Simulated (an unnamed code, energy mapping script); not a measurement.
# EuAl2Ga2: energy mapping under PBE+U (6 eV), part 2 of 2

Wanted: the magnetic order of EuAl2Ga2, its couplings and an estimate of its ordering temperature, by PBE+U (6 eV).

PBE with U = 6 eV on Eu f, ortho-atomic projectors; plane waves, U on orthogonalised atomic orbitals unless named otherwise, collinear spin, no spin–orbit coupling.

So far. Step 9 (Order 5: parallel, cell C of 10 atoms): The run ends ferromagnetic. For each magnetic atom its energy differs from the parallel run of the first cell by -14.20 meV, an error that one common reference would have brought in. Step 10 (Run 6 (compensated +−; cell C, 10 atoms)): The run ends antiferromagnetic, 0.47 meV a magnetic atom below the parallel order of its cell (energies taken at zero occupation width, not the printed F).

### 11. Order 7: parallel, cell D of 15 atoms

File input.yaml:

```yaml
crystal:
  lattice:
    - [4.272304148, -4.272304148, 0.0]
    - [2.136152074, -2.136152074, -5.480605518]
    - [8.544608296, 4.272304148, 0.0]
  atoms:
    - { symbol: Eu, position: [0.0, 0.0, 0.0], spin: 7.0 }
    - { symbol: Eu, position: [0.333333333, 0.0, 0.333333333], spin: 7.0 }
    - { symbol: Eu, position: [0.666666667, 0.0, 0.666666667], spin: 7.0 }
    - { symbol: Al, position: [0.916666667, 0.5, 0.166666667] }
    - { symbol: Al, position: [0.25, 0.5, 0.5] }
    - { symbol: Al, position: [0.583333333, 0.5, 0.833333333] }
    - { symbol: Al, position: [0.416666667, 0.5, 0.166666667] }
    - { symbol: Al, position: [0.75, 0.5, 0.5] }
    - { symbol: Al, position: [0.083333333, 0.5, 0.833333333] }
    - { symbol: Ga, position: [0.61412168, 0.77175664, 0.0] }
    - { symbol: Ga, position: [0.947455013, 0.77175664, 0.333333333] }
    - { symbol: Ga, position: [0.280788347, 0.77175664, 0.666666667] }
    - { symbol: Ga, position: [0.38587832, 0.22824336, 0.0] }
    - { symbol: Ga, position: [0.719211653, 0.22824336, 0.333333333] }
    - { symbol: Ga, position: [0.052544987, 0.22824336, 0.666666667] }
magnetization:
  spin_polarized: true
kpoints:
  mp_grid: { grid: [6, 6, 6] }
hamiltonian:
  xc: pbe
  hubbard:
    sites:
      - { species: Eu, l: f, u_eff: 6.0 }
      - { site: 0, l: f, u_eff: 6.0, starting_ns: [{ spin: up, occupation_matrix: eu1_major }, { spin: down, occupation_matrix: eu1_minor }] }
      - { site: 1, l: f, u_eff: 6.0, starting_ns: [{ spin: up, occupation_matrix: eu1_major }, { spin: down, occupation_matrix: eu1_minor }] }
      - { site: 2, l: f, u_eff: 6.0, starting_ns: [{ spin: up, occupation_matrix: eu1_major }, { spin: down, occupation_matrix: eu1_minor }] }
    projectors: ortho-atomic
    occupation_matrices:
      eu1_major:
        matrix:
          - [0.992, 0.0, 0.0, 0.0, 0.0, 0.0, 0.0]
          - [0.0, 0.991, 0.0, 0.0, 0.0, 0.0, 0.0]
          - [0.0, 0.0, 0.991, 0.0, 0.0, 0.0, 0.0]
          - [0.0, 0.0, 0.0, 0.991, 0.0, 0.0, 0.0]
          - [0.0, 0.0, 0.0, 0.0, 0.985, 0.0, 0.0]
          - [0.0, 0.0, 0.0, 0.0, 0.0, 0.991, 0.0]
          - [0.0, 0.0, 0.0, 0.0, 0.0, 0.0, 0.991]
      eu1_minor:
        matrix:
          - [0.001, 0.0, 0.0, 0.0, 0.0, 0.0, 0.0]
          - [0.0, 0.001, 0.0, 0.0, 0.0, 0.0, 0.0]
          - [0.0, 0.0, 0.001, 0.0, 0.0, 0.0, 0.0]
          - [0.0, 0.0, 0.0, 0.001, 0.0, 0.0, 0.0]
          - [0.0, 0.0, 0.0, 0.0, 0.002, 0.0, 0.0]
          - [0.0, 0.0, 0.0, 0.0, 0.0, 0.001, 0.0]
          - [0.0, 0.0, 0.0, 0.0, 0.0, 0.0, 0.001]
scf:
  occupations: { method: fermi_dirac, width: 0.1 }
output:
  eigenvalues: true
```

Launch:

```
$ dft run input.yaml --threads 4 --pin off --max-ram 8192MiB --backend cpu --events-out ev --progress --plain --runs-dir out
```

Elapsed: 92 s, on 4 threads of Arm Neoverse V2, shared host; peak memory 2.7 GiB.

The run ends ferromagnetic. For each magnetic atom its energy differs from the parallel run of the first cell by 3.68 meV, an error that one common reference would have brought in.

### 12. Run 8 (uncompensated ++−; cell D, 15 atoms)

This order reverses 2.67 of the 4 neighbours at 4.27 Å, 1.33 of the 4 neighbours at 6.04 Å and 2.67 of the 8 neighbours at 6.26 Å, counted for an average magnetic atom.

input.yaml, as its differences from that of step 11:

```diff
@@ -8,3 +8,3 @@
     - { symbol: Eu, position: [0.333333333, 0.0, 0.333333333], spin: 7.0 }
-    - { symbol: Eu, position: [0.666666667, 0.0, 0.666666667], spin: 7.0 }
+    - { symbol: Eu, position: [0.666666667, 0.0, 0.666666667], spin: -7.0 }
     - { symbol: Al, position: [0.916666667, 0.5, 0.166666667] }
@@ -32,3 +32,3 @@
       - { site: 1, l: f, u_eff: 6.0, starting_ns: [{ spin: up, occupation_matrix: eu1_major }, { spin: down, occupation_matrix: eu1_minor }] }
-      - { site: 2, l: f, u_eff: 6.0, starting_ns: [{ spin: up, occupation_matrix: eu1_major }, { spin: down, occupation_matrix: eu1_minor }] }
+      - { site: 2, l: f, u_eff: 6.0, starting_ns: [{ spin: up, occupation_matrix: eu1_minor }, { spin: down, occupation_matrix: eu1_major }] }
     projectors: ortho-atomic
```

Elapsed: 1.7 min, on 4 threads; peak memory 2.9 GiB.

The run ends ferrimagnetic, 3.79 meV a magnetic atom above the parallel order of its cell (energies taken at zero occupation width, not the printed F).

### 13. Run 9 (parallel; cell E, 15 atoms)

This run holds the same structure in another cell (c 9.553 → 8.699 Å, α 81.2 → 102.5°, β 71.6 → 110.3°, γ 61.1 → 90.0°).

File input.yaml:

```yaml
crystal:
  lattice:
    - [-4.272304148, -4.272304148, 0.0]
    - [2.136152074, -2.136152074, -5.480605518]
    - [6.408456222, -2.136152074, 5.480605518]
  atoms:
    - { symbol: Eu, position: [0.666666667, 0.333333333, 0.333333333], spin: 7.0 }
    - { symbol: Eu, position: [0.333333333, 0.666666667, 0.666666667], spin: 7.0 }
    - { symbol: Eu, position: [0.0, 0.0, 0.0], spin: 7.0 }
    - { symbol: Al, position: [0.416666667, 0.833333333, 0.333333333] }
    - { symbol: Al, position: [0.083333333, 0.166666667, 0.666666667] }
    - { symbol: Al, position: [0.75, 0.5, 0.0] }
    - { symbol: Al, position: [0.583333333, 0.166666667, 0.666666667] }
    - { symbol: Al, position: [0.25, 0.5, 0.0] }
    - { symbol: Al, position: [0.916666667, 0.833333333, 0.333333333] }
    - { symbol: Ga, position: [0.871373893, 0.514504427, 0.742747787] }
    - { symbol: Ga, position: [0.53804056, 0.84783776, 0.07608112] }
    - { symbol: Ga, position: [0.204707227, 0.181171093, 0.409414453] }
    - { symbol: Ga, position: [0.795292773, 0.818828907, 0.590585547] }
    - { symbol: Ga, position: [0.46195944, 0.15216224, 0.92391888] }
    - { symbol: Ga, position: [0.128626107, 0.485495573, 0.257252213] }
magnetization:
  spin_polarized: true
kpoints:
  mp_grid: { grid: [6, 5, 6] }
hamiltonian:
  xc: pbe
  hubbard:
    sites:
      - { species: Eu, l: f, u_eff: 6.0 }
      - { site: 0, l: f, u_eff: 6.0, starting_ns: [{ spin: up, occupation_matrix: eu1_major }, { spin: down, occupation_matrix: eu1_minor }] }
      - { site: 1, l: f, u_eff: 6.0, starting_ns: [{ spin: up, occupation_matrix: eu1_major }, { spin: down, occupation_matrix: eu1_minor }] }
      - { site: 2, l: f, u_eff: 6.0, starting_ns: [{ spin: up, occupation_matrix: eu1_major }, { spin: down, occupation_matrix: eu1_minor }] }
    projectors: ortho-atomic
    occupation_matrices:
      eu1_major:
        matrix:
          - [0.992, 0.0, 0.0, 0.0, 0.0, 0.0, 0.0]
          - [0.0, 0.991, 0.0, 0.0, 0.0, 0.0, 0.0]
          - [0.0, 0.0, 0.991, 0.0, 0.0, 0.0, 0.0]
          - [0.0, 0.0, 0.0, 0.991, 0.0, 0.0, 0.0]
          - [0.0, 0.0, 0.0, 0.0, 0.985, 0.0, 0.0]
          - [0.0, 0.0, 0.0, 0.0, 0.0, 0.991, 0.0]
          - [0.0, 0.0, 0.0, 0.0, 0.0, 0.0, 0.991]
      eu1_minor:
        matrix:
          - [0.001, 0.0, 0.0, 0.0, 0.0, 0.0, 0.0]
          - [0.0, 0.001, 0.0, 0.0, 0.0, 0.0, 0.0]
          - [0.0, 0.0, 0.001, 0.0, 0.0, 0.0, 0.0]
          - [0.0, 0.0, 0.0, 0.001, 0.0, 0.0, 0.0]
          - [0.0, 0.0, 0.0, 0.0, 0.002, 0.0, 0.0]
          - [0.0, 0.0, 0.0, 0.0, 0.0, 0.001, 0.0]
          - [0.0, 0.0, 0.0, 0.0, 0.0, 0.0, 0.001]
scf:
  occupations: { method: fermi_dirac, width: 0.1 }
output:
  eigenvalues: true
```

Wall time 1.7 min (4 threads); peak memory 3.1 GiB.

The run ends ferromagnetic. For each magnetic atom its energy differs from the parallel run of the first cell by 6.18 meV, an error that one common reference would have brought in.

### 14. Uncompensated ++− start in cell E (15 atoms)

This order reverses 2.67 of the 4 neighbours at 4.27 Å, 1.33 of the 4 neighbours at 6.04 Å and 4 of the 8 neighbours at 6.26 Å, counted for an average magnetic atom.

input.yaml, as its differences from that of step 13:

```diff
@@ -8,3 +8,3 @@
     - { symbol: Eu, position: [0.333333333, 0.666666667, 0.666666667], spin: 7.0 }
-    - { symbol: Eu, position: [0.0, 0.0, 0.0], spin: 7.0 }
+    - { symbol: Eu, position: [0.0, 0.0, 0.0], spin: -7.0 }
     - { symbol: Al, position: [0.416666667, 0.833333333, 0.333333333] }
@@ -32,3 +32,3 @@
       - { site: 1, l: f, u_eff: 6.0, starting_ns: [{ spin: up, occupation_matrix: eu1_major }, { spin: down, occupation_matrix: eu1_minor }] }
-      - { site: 2, l: f, u_eff: 6.0, starting_ns: [{ spin: up, occupation_matrix: eu1_major }, { spin: down, occupation_matrix: eu1_minor }] }
+      - { site: 2, l: f, u_eff: 6.0, starting_ns: [{ spin: up, occupation_matrix: eu1_minor }, { spin: down, occupation_matrix: eu1_major }] }
     projectors: ortho-atomic
```

Elapsed: 1.8 min, on 4 threads; peak memory 3.1 GiB.

The run ends ferrimagnetic, 2.77 meV a magnetic atom above the parallel order of its cell (energies taken at zero occupation width, not the printed F).

### 15. The fit

Each energy difference is a sum of couplings weighted by the pairs that the order reverses. A few near shells are fitted to the differences by least squares. Energies are those extrapolated to zero occupation width, not the free energies F.

The orders side by side; each is measured from the parallel order in the same cell and on the same mesh:

```csv
order,atoms,energy (meV a magnetic atom),moments (μB),moments kept as typed,"opposed neighbours at 4.27, 6.04, 6.26 Å"
parallel in cell A,10,0.00,6.93,yes,"0, 0, 0"
compensated +− in cell A,10,1.35,6.93,yes,"2, 4, 4"
parallel in cell B,10,0.00,6.93,yes,"0, 0, 0"
compensated +− in cell B,10,3.12,6.93,yes,"4, 0, 4"
parallel in cell C,10,0.00,6.93,yes,"0, 0, 0"
compensated +− in cell C,10,-0.47,6.93,yes,"0, 0, 8"
parallel in cell D,15,0.00,6.93,yes,"0, 0, 0"
uncompensated ++− in cell D,15,3.79,6.92,yes,"2.67, 1.33, 2.67"
parallel in cell E,15,0.00,6.93,yes,"0, 0, 0"
uncompensated ++− in cell E,15,2.77,6.93,yes,"2.67, 1.33, 4"
```

The Heisenberg fit (each pair counts twice, positive J is ferromagnetic):

```csv
pair,distance (Å),neighbours,J (meV)
Eu–Eu,4.27,4,0.424
Eu–Eu,6.04,4,-0.00852
Eu–Eu,6.26,8,-0.0345
Eu–Eu,8.54,4,0.238
```

Adding the shell at 8.70 Å gives 0.42, -0.011, -0.15, 0.21 and 0.059 meV, an exact solve that tests nothing.

The script's first fit left out a shell that the energies need; these couplings were computed anew from the same energies.

Limits of this fit: it misses the energies by up to 0.47 meV, so no temperature is drawn; the parallel runs differ by 20 meV between cells, so mesh or basis is not converged.

### 16. Outcome

```
lowest order tried                    : compensated +− in cell C
largest fitted value, Eu–Eu at 4.27 Å : 0.424 meV
```

In words: Of the orders tried, EuAl2Ga2 prefers the order “compensated +− in cell C” under PBE+U (6 eV), with 0 of 4 neighbours at 4.27 Å, 0 of 4 neighbours at 6.04 Å and 8 of 8 neighbours at 6.26 Å opposed. The margin is only 0.47 meV a magnetic atom, within reach of the numerical errors of such runs. The largest fitted coupling is the Eu–Eu pair at 4.27 Å, ferromagnetic at 0.42 meV. The orders also reverse pairs at 8.70 and 9.55 Å, which are not fitted, so the fitted values hold their part too. With 5 differences for 4 couplings the fit misses by 0.47 meV at most, which is not small: farther shells, terms beyond the Heisenberg form or the mesh can cause that. In the fitted orders moments change by up to 0.1 % against the parallel run of the same cell, so their size stays put. Every order is gapless on its mesh at this level. In a metal exchange reaches farther, and a short model of fixed moments is less apt. The fit is in doubt: the parallel runs differ by 20 meV between cells, so mesh or basis is not converged. The couplings are then rough, the small ones most of all.

[Logs and program files are shortened in this print: banners, set-up blocks, solver, clock and traceback lines can be left out without a mark of their own.]

[Logs are printed without paths, hosts, clocks, repeated set-up lines and the standing remarks that a program may print on its own settings, such as how far it seeks lower states.]

[Hosts, paths, dates, database ids (printed as entryN), source tags and the programs' standing remarks are cut or masked in the printed files.]

[Where a cell is said to come from a database of computed structures, the database is the Materials Project.]
